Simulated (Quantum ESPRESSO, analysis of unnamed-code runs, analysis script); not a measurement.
**AlP (F-43m):In_Al, transition levels from a 54-atom cell (Quantum ESPRESSO)**

The cell holds 54 atoms: 26 Al, 27 P and 1 In. Cell: a = 11.598 Å, b = 11.598 Å, c = 11.598 Å, α = 60.0°, β = 60.0°, γ = 60.0°. It derives from AlP (space group F-43m). Nearest the centre at fractional (0.333, 0.667, 0.667): In35 at 0.03 Å, P30 at 2.49 Å, P18 at 2.50 Å, P34 at 2.51 Å, P36 at 2.52 Å, Al21 at 3.89 Å, Al13 at 3.89 Å, Al51 at 3.89 Å. The cell carries charge +1.

```yaml
method: Quantum ESPRESSO plane-wave DFT, PBEsol, GBRV 1.5 PBEsol potentials; relaxation of all atoms of a defect supercell at fixed charge in a uniform background (and 4 further levels or steps)
program: Quantum ESPRESSO 7.5 and analysis script
settings_of_one_run: k points one point (1/4, 1/4, 1/4), cutoff 544.228 eV, 117 bands, valence P: 5.0, In: 13.0, Al: 3.0 e, potential kinds P: us, In: us, Al: us, pp set GBRV 1.5 PBEsol, ecut scale 0.9, cell from relaxed with Quantum ESPRESSO at this level in an earlier run
cost: 9 runs, 89 min in all on 4 MPI ranks of Arm Neoverse V1, shared host (the runs of this entry)
notes: The cell carries charge +1 in a uniform background. The program’s warnings: negative rho and the system is metallic, specify occupations. Of the steps between neighbouring charges, (+1/0) (-0.22 eV) and (0/−1) (1.92 eV) lie outside the gap. Where such a step puts a carrier into a host band, it costs more at these k-points than at the band edge (no band-filling term is applied), and its value means little; where the carrier stays bound, the too small gap or a large relaxation puts the step outside. Limits: PBEsol makes the gap too small and tends to spread out bound carriers; spin–orbit coupling, which can matter with heavy atoms, is left out; force components of up to 0.12 eV/Å remain in a run at the final settings.
gap_of_the_host: 1.45 eV
formation_energy_at_charge_0_fermi_level_at_the_valence_top_the_exchanged_atoms_from_their_elements: 0.84 eV
```

With Quantum ESPRESSO, In_Al has no stable level inside the gap between charges −1 and +1 (the lowest state changes at (+1/0) -0.22 and (0/−1) 1.92 eV), in a gap of 1.45 eV. The largest correction, 0.246 eV at charge +1, is 0.186 eV from the point charge and 0.060 eV from the shift.

[Logs are printed without paths, hosts, clocks, repeated set-up lines and the standing remarks that a program may print on its own settings, such as how far it seeks lower states.]

[Hosts, paths, dates, database ids (printed as entryN), source tags and the programs' standing remarks are cut or masked in the printed files.]
